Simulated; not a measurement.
# Sr3MgTa2O9: spectral function in the small cell's zone, part 2 of 2

Aim: the bands of Sr3MgTa2O9 unfolded onto the small cell's zone, to see what the superstructure does to them.

DFT, LDA, plane-wave PAW, default files, scalar-relativistic (the session's first sound run).

So far: Starting point; Effective bands.

## (2) Effective bands (continued)

The intensity has structure finer than the step of the table below, so its rows give means over 1 eV, whole bins alone (the curve runs from -18.7 to 1.44 eV). Peaks (eV: height): Ta L-beta5 -16.0: 29.6, -3.6: 100.0; Mg L2,3 -16.5: 97.0, -4.8: 98.9, -3.6: 49.8; O K -0.9: 99.8; O K, E along x -0.9: 99.6; O K, E along y -0.9: 99.6.

Shapes are the site's partial DOS without matrix elements, which overweights lines from ligand s bands. Table of intensity by emission energy less the core level's binding energy, zero at the valence-band maximum; means over each step; values in % of the unpolarised maximum:

| emission energy less the core level's binding energy (eV) | Ta L-beta5 | Mg L2,3 | O K | O K, E along x | O K, E along y | O K, E along z |
| --- | --- | --- | --- | --- | --- | --- |
| -18 | 19.6 | 0.251 | 0.0464 | 0.0462 | 0.0462 | 0.0468 |
| -17 | 26.1 | 39.3 | 0.205 | 0.204 | 0.204 | 0.206 |
| -16 | 29.3 | 46.2 | 0.508 | 0.511 | 0.511 | 0.502 |
| -15 | 26.8 | 2.88 | 0.814 | 0.823 | 0.823 | 0.797 |
| -14 | 21.7 | 2.19 | 0.264 | 0.271 | 0.271 | 0.248 |
| -13 | 17.8 | 0.00187 | 0.0824 | 0.0826 | 0.0826 | 0.0820 |
| -12 | 15.9 | 0.00114 | 0.0919 | 0.0919 | 0.0919 | 0.0917 |
| -11 | 16.0 | 9.3e-4 | 0.113 | 0.113 | 0.113 | 0.113 |
| -10 | 17.8 | 9.3e-4 | 0.145 | 0.145 | 0.145 | 0.145 |
| -9 | 21.6 | 0.00111 | 0.197 | 0.197 | 0.197 | 0.197 |
| -8 | 28.3 | 0.00160 | 0.287 | 0.287 | 0.287 | 0.287 |
| -7 | 39.5 | 0.00301 | 0.474 | 0.474 | 0.474 | 0.475 |
| -6 | 57.0 | 0.0888 | 1.13 | 1.13 | 1.13 | 1.13 |
| -5 | 79.4 | 51.8 | 17.9 | 18.1 | 18.1 | 17.5 |
| -4 | 96.7 | 34.8 | 42.9 | 41.8 | 41.8 | 45.2 |
| -3 | 96.3 | 21.6 | 60.1 | 61.0 | 61.0 | 58.3 |
| -2 | 79.5 | 3.95 | 69.9 | 70.2 | 70.2 | 69.3 |
| -1 | 58.1 | 2.92 | 91.2 | 91.3 | 91.3 | 91.0 |
| 0 | 40.5 | 0.0991 | 32.4 | 32.1 | 32.1 | 32.9 |

Sums over each group's atoms; left-over states aren't shared out by site. Site centres, by row:

| group | element | shell | occupied states | centre of occupied part (eV) | centre up to the window's top (eV) |
| --- | --- | --- | --- | --- | --- |
| Ta1 | Ta | 6s | 1.058 | -11.73 | -10.98 |
| Ta1 | Ta | 5d | 6.194 | -5.907 | -0.1193 |
| Sr3 | Sr | 5s | 0.6453 | -8.398 | -3.508 |
| Sr3 | Sr | 4p | 11.79 | -14.94 | -14.94 |
| Sr3 | Sr | 5p | 0.1707 | -2.775 | -2.477 |
| Sr5 | Sr | 5s | 0.3233 | -8.587 | -3.661 |
| Sr5 | Sr | 4p | 5.89 | -14.85 | -14.85 |
| Sr5 | Sr | 5p | 0.0894 | -2.826 | -2.546 |
| Mg6 | Mg | 3s | 0.4484 | -9.489 | -9.101 |
| O7 | O | 2s | 10.65 | -15.32 | -15.14 |
| O7 | O | 2p | 30.69 | -2.099 | -1.691 |
| O13 | O | 2s | 5.242 | -15.69 | -15.48 |
| O13 | O | 2p | 15.26 | -2.387 | -1.984 |

Window up to 6.0 eV. Shell moments, by row:

| element | shell | occupied states an atom | centre of occupied part (eV) | rms width of occupied part (eV) | centre up to the window's top (eV) | rms width up to the window's top (eV) |
| --- | --- | --- | --- | --- | --- | --- |
| Ta | 6s | 0.5291 | -11.73 | 6.272 | -10.98 | 7.063 |
| Ta | 6p* | 0.3861 | -5.417 | 5.931 | -0.5621 | 6.832 |
| Ta | 5d | 3.097 | -5.907 | 5.075 | -0.1193 | 6.212 |
| Sr | 5s | 0.3228 | -8.461 | 6.692 | -3.559 | 8.445 |
| Sr | 4p | 5.893 | -14.91 | 0.5384 | -14.91 | 0.5384 |
| Sr | 5p | 0.08671 | -2.792 | 1.038 | -2.501 | 1.791 |
| Mg | 3s | 0.4484 | -9.489 | 6.16 | -9.101 | 6.517 |
| Mg | 3p* | 0.181 | -2.049 | 1.517 | 2.572 | 3.582 |
| O | 2s | 1.766 | -15.44 | 2.406 | -15.25 | 3.114 |
| O | 2p | 5.106 | -2.194 | 1.623 | -1.788 | 2.259 |
| Sr | 4d* | 0.1784 | -1.963 | 1.111 | 2.625 | 3.482 |

Shapes are the site's partial DOS without matrix elements, which overweights lines from ligand s bands. Emission peaks, by row:

| line | energy (eV) | height (%) |
| --- | --- | --- |
| Ta L-beta5 | -15.99 | 29.56 |
| Ta L-beta5 | -3.539 | 100 |
| Mg L2,3 | -16.39 | 98.2 |
| Mg L2,3 | -14.49 | 7.753 |
| Mg L2,3 | -4.789 | 100 |
| Mg L2,3 | -3.539 | 50.08 |
| Mg L2,3 | -1.589 | 5.536 |
| O K | -4.339 | 43.38 |
| O K | -2.939 | 64.33 |
| O K | -0.8388 | 100 |
| O K, E along x | -4.389 | 42.54 |
| O K, E along x | -2.889 | 65.97 |
| O K, E along x | -0.8388 | 99.76 |
| O K, E along y | -4.389 | 42.54 |
| O K, E along y | -2.889 | 65.97 |
| O K, E along y | -0.8388 | 99.76 |
| O K, E along z | -4.239 | 45.46 |
| O K, E along z | -2.989 | 61.48 |
| O K, E along z | -0.8388 | 100.5 |

The spectra weight each projected shell by its atomic cross section (Dirac–Hartree–Slater) and angular factor, for unpolarised light with the analyser at 54.7° from the beam. Broadening, on top of any smearing of the DOS itself: a Gaussian of 0.35 eV and a Lorentzian of 0.1 eV plus 0 times the binding energy (full widths), Fermi edge at 300 K. The files freeze Ta 4f, so the spectra stop above those lines. Curves are cut 10 eV under the photon energy, above any shell that the free atom's threshold puts out of reach, or at the lower edge of the window: 11.2 eV at 21.2 eV, 18.7 eV at 100 eV, 18.7 eV at 1486.7 eV and 18.7 eV at 5414.7 eV. A star in tables and legends marks shells that hold the states left over by the projection (1.2 % of the filled ones), a stand-in for orbitals that the files don't project on. Dipole terms alone, which is rough above 3 keV; no background, satellites or final-state effects.

How the area divides among the shells (%):

| shell | 21.2 eV | 100 eV | 1486.7 eV | 5414.7 eV |
| --- | --- | --- | --- | --- |
| Ta 5d | 17.0 | 2.0 | 13.3 | 15.6 |
| Sr 4p | 0.0 | 5.3 | 54.3 | 62.2 |
| O 2s | 0.0 | 22.3 | 26.1 | 18.8 |
| O 2p | 82.0 | 70.1 | 5.0 | 1.0 |

States with weight above 0.08 nearest the zero at Γ of the zone, within the window kept, -5.1 to 7.2 eV (levels that the program groups as degenerate share a row):

| E (eV) | weight, total |
| --- | --- |
| -3.06 | 0.14 |
| -2.59 | 0.96 |
| -2.58 | 1.93 |
| -2.31 | 0.17 |
| -1.11 | 1.91 |
| -1.09 | 0.95 |
| -0.63 | 0.70 |
| -0.56 | 0.94 |
| -0.35 | 1.28 |
| 3.19 | 0.68 |

States with weight above 0.08 nearest the zero at X of the zone, within the window kept, -5.1 to 7.2 eV (levels that the program groups as degenerate share a row):

| E (eV) | weight, total |
| --- | --- |
| -1.81 | 0.46 |
| -1.79 | 0.96 |
| -1.66 | 0.42 |
| -1.00 | 0.11 |
| -0.94 | 0.31 |
| -0.90 | 0.17 |
| -0.89 | 0.22 |
| -0.75 | 0.65 |
| -0.72 | 0.65 |
| -0.35 | 0.11 |

States with weight above 0.08 nearest the zero at M of the zone, within the window kept, -5.1 to 7.2 eV (levels that the program groups as degenerate share a row):

| E (eV) | weight, total |
| --- | --- |
| -3.12 | 0.31 |
| -2.29 | 0.25 |
| -2.06 | 0.26 |
| -1.92 | 0.13 |
| -1.88 | 0.30 |
| -1.61 | 0.91 |
| -1.52 | 0.95 |
| -1.49 | 0.93 |
| -0.95 | 0.11 |
| -0.08 | 0.99 |

States with weight above 0.08 nearest the zero at R of the zone, within the window kept, -5.1 to 7.2 eV (levels that the program groups as degenerate share a row):

| E (eV) | weight, total |
| --- | --- |
| -4.19 | 0.75 |
| -3.91 | 0.73 |
| -3.78 | 0.92 |
| -3.78 | 0.92 |
| -2.98 | 0.24 |
| -2.04 | 0.14 |
| -2.04 | 0.14 |
| 0.00 | 0.98 |
| 0.00 | 0.98 |
| 0.00 | 0.99 |

At this level the gap is 3.19 eV on the path.

## (3) With spin–orbit coupling

This step: DFT, LDA, plane-wave PAW, default files, with spin-orbit coupling.

Spin–orbit coupling splits and shifts levels of heavy atoms, so the bands are solved again with spinors.

input.yaml reads:

```yaml
crystal:
  lattice:
    - [5.7202595876, 0.0, 0.0]
    - [-2.8601297938, 4.9538901191, 0.0]
    - [0.0, 0.0, 7.032658]
  atoms:
    - { symbol: Ta, position: [0.3333333333, 0.6666666667, 0.181062] }
    - { symbol: Ta, position: [0.6666666667, 0.3333333333, 0.818938] }
    - { symbol: Sr, position: [0.3333333333, 0.6666666667, 0.673716] }
    - { symbol: Sr, position: [0.6666666667, 0.3333333333, 0.326284] }
    - { symbol: Sr, position: [0.0, 0.0, 0.0] }
    - { symbol: Mg, position: [0.0, 0.0, 0.5] }
    - { symbol: O, position: [0.662991, 0.8314955, 0.327054] }
    - { symbol: O, position: [0.1685045, 0.8314955, 0.327054] }
    - { symbol: O, position: [0.1685045, 0.337009, 0.327054] }
    - { symbol: O, position: [0.337009, 0.1685045, 0.672946] }
    - { symbol: O, position: [0.8314955, 0.1685045, 0.672946] }
    - { symbol: O, position: [0.8314955, 0.662991, 0.672946] }
    - { symbol: O, position: [0.0, 0.5, 0.0] }
    - { symbol: O, position: [0.5, 0.5, 0.0] }
    - { symbol: O, position: [0.5, 0.0, 0.0] }
kpoints:
  mp_grid: { grid: [6, 6, 4] }
scf:
  occupations: { method: fermi_dirac, width: 0.02 }
  n_extra_bands: 26
hamiltonian:
  xc: lda
  pseudopotentials: { kind: paw_fr }
output:
  forces: true
  stress: true
  eigenstates:
    kpoints:
      - [0.0, 0.0, 0.0]
      - [-0.00015888, 0.06249975, -0.06265862]
      - [-0.00031775, 0.1249995, -0.12531725]
      - [-0.00047662, 0.18749925, -0.18797588]
      - [-0.0006355, 0.249999, -0.2506345]
      - [-0.00079438, 0.31249875, -0.31329312]
      # [... 46 more points ...]
      - [-0.377546, 0.001273, 0.121181]
      - [-0.4400455, 0.001273, 0.0586815]
    e_range: [-9.0, 7.0]
    unfold: { supercell_matrix: [[1, 0, 1], [-1, 1, 0], [-1, -1, 1]] }
magnetization:
  noncollinear: true
  spin_orbit: true
```

On the command line:

```
dft run input.yaml --threads 4 --pin off --max-ram 10240MiB --backend cpu --events-out ev --progress --plain --runs-dir out
```

Numbers of over 12 decimals in the logs are rounded to 6 here.

The log of the run:

```text
[...]
non-collinear run that drives no moment, with spin-orbit: no starting moment large enough to seed its density (crystal.atoms[].spin), no starting occupations that ask for one, no magnetisation constraint and no magnetic field, so the semilocal B_xc is pinned to zero
Crystal: 15 atoms, lattice volume = 199.288 Å³
Basis set: ecut = 420 eV, 3899 PW (Γ)
Bands: 146, of which v1, the nominal top of the filled ones, is band 120 counted from 1 (119 counted from 0)
Symmetry: 12 space group operations + 12 with time reversal
[...]
k-points: 24 of 144
Projection manifold: j_resolved (fully-relativistic pseudo-atomic orbitals)
[...]
SCF iter   1: F=—  HF=-36667.802646 eV  |F-HF|=—  |Δ(HF+E_count)|=         —  Δρ=5.81e-2  dr2=5.22e0  dr2_m=0.00e0 (ungated)  ethr=3.10e-3  |M|=0.00e0 ∫|m|=0.00e0 μB  |m|>n=0.0e0 m-floor=0.0e0 τ_xc=0.0e0  β_m=0.30  ⟨swp⟩=9.0  Hψ=9749  notcnv=0  defer=146
[...]
spin=Noncollinear: Resta preconditioning applied to the charge; magnetization (m_x, m_y, m_z) channels mix plain (no charge-response kernel on spin).
SCF iter   2: F=—  HF=-36666.942300 eV  |F-HF|=—  |Δ(HF+E_count)|=   8.60e-1  Δρ=3.81e-2  dr2=2.49e0  dr2_m=0.00e0 (ungated)  ethr=3.10e-3  |M|=0.00e0 ∫|m|=0.00e0 μB  |m|>n=0.0e0 m-floor=0.0e0 τ_xc=0.0e0  β_m=0.60  ⟨swp⟩=1.8  Hψ=2051  notcnv=0  defer=470
[...]
SCF iter   9: F=-36666.209925 eV  HF=-36666.209925 eV  |F-HF|=2.90e-8  |Δ(HF+E_count)|=   2.56e-7  Δρ=6.49e-6  dr2=7.31e-8  dr2_m=0.00e0 (ungated)  ethr=8.33e-11  |M|=0.00e0 ∫|m|=0.00e0 μB  |m|>n=0.0e0 m-floor=0.0e0 τ_xc=0.0e0  ⟨swp⟩=17.7  Hψ=10797  notcnv=0
SCF 1 converged in 9 iterations: F = -36666.209925 eV  dr2 = 7.31e-8
[...]
NSCF: frozen V_eff on 54 k-points
SCF converged after 9 iterations
Magnetization: |M| = 0.0000 μB,  M = (+0.0000, +0.0000, +0.0000) μB
Absolute magnetization: 0.0000 μB (∫|m|)
  site 0: m = (+0.0000, +0.0000, +0.0000) μB, |m| = 0.0000 μB  (R = 0.80 Å)
  site 1: m = (+0.0000, +0.0000, +0.0000) μB, |m| = 0.0000 μB  (R = 0.80 Å)
  site 2: m = (+0.0000, +0.0000, +0.0000) μB, |m| = 0.0000 μB  (R = 1.17 Å)
  site 3: m = (+0.0000, +0.0000, +0.0000) μB, |m| = 0.0000 μB  (R = 1.17 Å)
  site 4: m = (+0.0000, +0.0000, +0.0000) μB, |m| = 0.0000 μB  (R = 1.17 Å)
  site 5: m = (+0.0000, +0.0000, +0.0000) μB, |m| = 0.0000 μB  (R = 0.85 Å)
  site 6: m = (+0.0000, +0.0000, +0.0000) μB, |m| = 0.0000 μB  (R = 0.80 Å)
  site 7: m = (+0.0000, +0.0000, +0.0000) μB, |m| = 0.0000 μB  (R = 0.80 Å)
  site 8: m = (+0.0000, +0.0000, +0.0000) μB, |m| = 0.0000 μB  (R = 0.80 Å)
  site 9: m = (+0.0000, +0.0000, +0.0000) μB, |m| = 0.0000 μB  (R = 0.80 Å)
  site 10: m = (+0.0000, +0.0000, +0.0000) μB, |m| = 0.0000 μB  (R = 0.80 Å)
  site 11: m = (+0.0000, +0.0000, +0.0000) μB, |m| = 0.0000 μB  (R = 0.80 Å)
  site 12: m = (+0.0000, +0.0000, +0.0000) μB, |m| = 0.0000 μB  (R = 0.86 Å)
  site 13: m = (+0.0000, +0.0000, +0.0000) μB, |m| = 0.0000 μB  (R = 0.86 Å)
  site 14: m = (+0.0000, +0.0000, +0.0000) μB, |m| = 0.0000 μB  (R = 0.86 Å)
Free energy (F): -36666.209925 eV
[...]
Internal energy: -36666.209925 eV  (E = F + TS)
E sigma→0 (E₀):  -36666.209925 eV
Fermi energy:    10.270526 eV
[...]
--- Forces (eV/Å), atoms counted from 1 ---
  atom   1  Ta    -0.00000000     0.00000000     0.28768610
  atom   2  Ta     0.00000000    -0.00000000    -0.28768610
  atom   3  Sr    -0.00000000    -0.00000000    -0.14829608
  atom   4  Sr    -0.00000000     0.00000000     0.14829608
  atom   5  Sr     0.00000000    -0.00000000     0.00000000
  atom   6  Mg     0.00000000     0.00000000     0.00000000
  atom   7  O     -0.43996922    -0.25401635    -0.32827334
  atom   8  O      0.43996922    -0.25401635    -0.32827334
  atom   9  O      0.00000000     0.50803269    -0.32827334
  atom  10  O      0.43996922     0.25401635     0.32827334
  atom  11  O     -0.43996922     0.25401635     0.32827334
  atom  12  O      0.00000000    -0.50803269     0.32827334
  atom  13  O      0.00000000     0.00000000    -0.00000000
  atom  14  O     -0.00000000     0.00000000     0.00000000
  atom  15  O     -0.00000000     0.00000000    -0.00000000
  max |Σ_I F_I| component: 1.11e-16 eV/Å
--- Stress (GPa, compression-positive) ---
      -11.452728       0.000000       0.000000
        0.000000     -11.452728      -0.000000
        0.000000       0.000000     -11.253357
  P = ⅓ Tr σ = -11.3863 GPa (-113.863 kbar)
--- Band table (eV; the first three rows and the last of 24) ---
  k-point 0: bands = [... 116 lower, 8.4067, 8.4067, 8.4462, 8.4462, 11.8136, 11.8136, 11.9837, 11.9837, ... 22 higher]
  k-point 1: bands = [... 116 lower, 8.5426, 8.5426, 8.6226, 8.6226, 12.0043, 12.0043, 12.1945, 12.1945, ... 22 higher]
  k-point 2: bands = [... 116 lower, 8.7001, 8.7001, 8.7019, 8.7019, 12.2212, 12.2212, 12.4081, 12.4081, ... 22 higher]
  k-point 23: bands = [... 116 lower, 8.0096, 8.0096, 8.0377, 8.0377, 12.8321, 12.8321, 12.9759, 12.9759, ... 22 higher]
```

The job ended after 4.4 min (4 threads of Arm Neoverse V2, shared host; peak memory 2.6 GiB).

Numbers from this step:

* free energy: -36666.2099 eV
* Fermi energy: 10.27 eV
* pressure: -11.39 GPa
* gap on the k-mesh: 3.112 eV

A(k,E), total over k along the path and E. Zero: valence-band maximum.

Values in eV⁻¹, 12 rows by 16 columns, each cell a mean:
```
0.4 3.0 3.2 1.5 1.6 2.2 1.8 0.4 3.2 3.1 2.5 2.4 1.9 2.9 2.9 1.6
4.5 2.1 1.7 1.7 1.8 1.4 3.5 4.5 1.9 1.6 1.6 1.8 1.6 1.7 1.9 1.9
1.5 1.9 1.1 1.5 1.2 1.7 2.0 1.3 2.6 1.3 1.0 1.1 1.6 1.0 0.8 1.1
2.3 1.0 0.6 0.1 0.1 0.3 1.3 2.5 0.4 0.2 0.1 0.1 0.1 0.4 0.1 0.1
0.1 0.1 0.1 0.1 0.1 0.1 0.1 0.2 0.1 0.1 0.1 0.1 0.1 0.1 0.1 0.1
0.3 0.2 0.2 0.2 0.4 0.2 0.2 0.3 0.2 0.3 1.6 0.5 0.2 1.0 0.9 0.5
6.6 3.7 3.5 2.9 2.1 2.8 5.1 6.9 4.5 4.4 3.3 4.3 3.8 3.2 4.0 2.8
3.9 6.0 5.0 5.3 5.6 5.4 4.7 3.6 4.3 1.7 0.8 1.4 3.7 3.0 1.1 4.2
3.7 3.6 4.5 3.0 2.3 3.1 3.9 3.8 4.2 3.2 1.5 2.5 4.1 3.1 2.4 2.7
0.4 1.2 1.4 2.9 3.0 2.9 0.7 0.3 1.5 4.4 5.7 5.0 2.5 3.5 4.8 3.2
0.1 0.1 0.3 0.5 1.2 0.3 0.1 0.1 0.2 0.4 1.5 0.8 0.5 0.9 1.3 1.2
0.0 0.0 0.0 0.1 0.1 0.1 0.0 0.0 0.0 0.1 0.1 0.1 0.1 0.1 0.1 0.1
```
Columns: k along the path (Å⁻¹) from 0 to 5.86 (not evenly spaced); rows upwards: E (eV) from -7.13 to 7.14.

Peaks of A(k,E) at the labelled points: for each region the eleven nearest the zero at most, each over 6 % of that point's highest, and the highest may be left out; weight and spread sum the levels within three half widths or 0.3 eV, so near peaks share levels. Peaks of the spectral function, the first 40 of 42 rows:

| point | weight on | E (eV) | A (1/eV) | weight near the peak | rms spread of levels (eV) |
| --- | --- | --- | --- | --- | --- |
| Γ | total | -2.95 | 7.046 | 2.211 | 0.041 |
| Γ | total | -2.43 | 13.12 | 4.18 | 0.035 |
| Γ | total | -1.11 | 18.46 | 5.717 | 0.015 |
| Γ | total | -0.59 | 10.51 | 5.915 | 0.139 |
| Γ | total | -0.35 | 9.581 | 4.902 | 0.123 |
| Γ | total | 3.13 | 5.825 | 2.729 | 0.085 |
| Γ | total | 3.27 | 6.214 | 4.144 | 0.175 |
| Γ | total | 3.53 | 5.451 | 2.798 | 0.127 |
| Γ | total | 5.07 | 14.74 | 6.154 | 0.089 |
| Γ | total | 6.97 | 1.278 | 0.411 | 0.029 |
| X | total | -4.65 | 4.858 | 1.497 | 0.005 |
| X | total | -3.69 | 1.132 | 0.47 | 0.132 |
| X | total | -2.85 | 7.696 | 4.262 | 0.15 |
| X | total | -2.63 | 7.388 | 5.388 | 0.193 |
| X | total | -2.41 | 8.586 | 4.888 | 0.167 |
| X | total | -2.21 | 6.79 | 3.435 | 0.108 |
| X | total | -1.79 | 10.75 | 3.83 | 0.066 |
| X | total | -0.79 | 7.702 | 4.234 | 0.112 |
| X | total | 3.55 | 4.205 | 1.297 | 0 |
| X | total | 4.87 | 4.562 | 2.619 | 0.148 |
| X | total | 5.15 | 4.659 | 2.547 | 0.141 |
| M | total | -4.55 | 6.555 | 1.82 | 0.001 |
| M | total | -4.21 | 5.502 | 1.51 | 0 |
| M | total | -3.55 | 2.231 | 0.561 | 0.069 |
| M | total | -3.15 | 6.522 | 2.155 | 0.07 |
| M | total | -2.29 | 2.698 | 1.113 | 0.113 |
| M | total | -2.07 | 3.278 | 1.878 | 0.171 |
| M | total | -1.87 | 4.97 | 3.234 | 0.169 |
| M | total | -1.51 | 13.11 | 5.629 | 0.079 |
| M | total | -0.95 | 2.232 | 0.644 | 0.101 |
| M | total | -0.09 | 6.4 | 1.973 | 0 |
| M | total | 4.85 | 5.782 | 2.399 | 0.065 |
| R | total | -5.09 | 6.199 | 1.886 | 0 |
| R | total | -4.19 | 8.868 | 4.44 | 0.15 |
| R | total | -3.79 | 14.22 | 5.202 | 0.064 |
| R | total | -3.05 | 2.522 | 0.714 | 0.034 |
| R | total | -2.17 | 1.437 | 0.588 | 0.115 |
| R | total | -1.95 | 1.124 | 0.71 | 0.185 |
| R | total | -0.01 | 18.69 | 5.911 | 0.009 |
| R | total | 4.77 | 6.271 | 1.924 | 0.013 |

Edge weights, by row:

| state (among the solved points) | E (eV) | k1 | k2 | k3 | weight |
| --- | --- | --- | --- | --- | --- |
| valence top | 0 | 0.5 | 0.5013 | 0.4975 | 0.987 |
| conduction bottom | 3.112 | 0 | 0 | 0 | 0.673 |
| conduction bottom | 3.112 | 0.3333 | 0.3333 | 0.6667 | 0.163 |
| conduction bottom | 3.112 | 0.6667 | 0.6667 | 0.3333 | 0.163 |

Levels are drawn here with a half width of 0.1 eV, so heights of A(k,E) don't compare between steps with other widths.

The two runs compared:

| quantity | this run | base run | difference |
| --- | --- | --- | --- |
| gap on the k-mesh (eV) | 3.1117 | 3.1883 | -0.0766 |

The two runs differ clearly in the gap on the k-mesh: 3.11 eV against 3.19 eV.

At this level the gap is 3.11 eV on the k-mesh of the self-consistent run, which can miss the band edges. The largest force, 0.60 eV/Å, shows that the atoms would still move at this level, mesh and basis. At -11.4 GPa the cell is away from the equilibrium volume of this level: left free, it would shrink.

## (4) Results

```yaml
least_gap_of_the_main_run_on_its_meshes_and_path: 3.19 eV
valence_top_among_the_solved_points: 0.00 eV, weight 0.99 at (0.50, 0.50, 0.50) of the small cell's zone
conduction_bottom_among_the_solved_points: 3.19 eV, weight 0.68 at (0.00, 0.00, 0.00) of the small cell's zone
weight_of_the_stored_levels_near_the_edges_6_ev_each_way_at_most_held_by_levels_of_under_half_a_state: 34 %, in 25.1 levels a point
strongest_listed_peak_within_13_ev_of_the_zero_at_1486p7_ev: 3.1 eV binding, mostly Ta 5d
strongest_listed_peak_within_13_ev_of_the_zero_at_21p2_ev: 0.8 eV binding, mostly O 2p
ta_5d_centre_of_the_filled_part: -5.91 eV (3.1 states an atom)
```

**Reading.** In Sr3MgTa2O9, 33 % of the unfolded weight of the stored levels near the edges (6 eV each way at most) lies in levels of weight 0.8 or more, which follow one band of the small cell, and 34 % in levels under 0.5 (counting the strongest levels, 40 or so a point); close or degenerate levels can share a band's weight without a visible splitting, and the cell has a gap of 3.19 eV. At 21.2 eV the valence spectrum has its highest listed peaks within 10.8 eV at 0.8 eV (O 2p), 1.6 eV (O 2p), 3.0 eV (O 2p) and 4.3 eV (O 2p). At 1486.7 eV the valence spectrum has its highest listed peaks within 13 eV at 0.9 eV (O 2p), 3.1 eV (Ta 5d) and 4.3 eV (Ta 5d), and the deeper Sr 4p line at 14.7 eV is higher still (without the spin–orbit splitting that a measurement shows). The shell named is the one with most of the intensity, cross sections included, not always the one with most states there. With spin-orbit coupling on, the gap moves from 3.19 to 3.11 eV. The structure comes from a computed Materials Project entry, not from a measurement. Semilocal Kohn–Sham gaps are too small. The cell isn't relaxed at this level (forces up to 0.58 eV/Å). The small cell is a construct: the lattice that results if the sites told apart by the superstructure are taken as alike. No such crystal need exist. Point labels of the unfolded spectra are those of the small cell's ideal zone; band tables of other cells use their own zones, and a strained cell shifts the points a little. In an ordered cell, fractional weights come from the new period, which folds the small cell's bands onto each other and mixes them.

[Logs are printed without paths, hosts, clocks, repeated set-up lines and the standing remarks that a program may print on its own settings, such as how far it seeks lower states.]

[Hosts, paths, dates, database ids (printed as entryN), source tags and the programs' standing remarks are cut or masked in the printed files.]

[Maps of the electrostatic potential energy from the program leave out the sawtooth potential of an applied field or a dipole correction, so their vacuum need not be flat; work functions include it.]
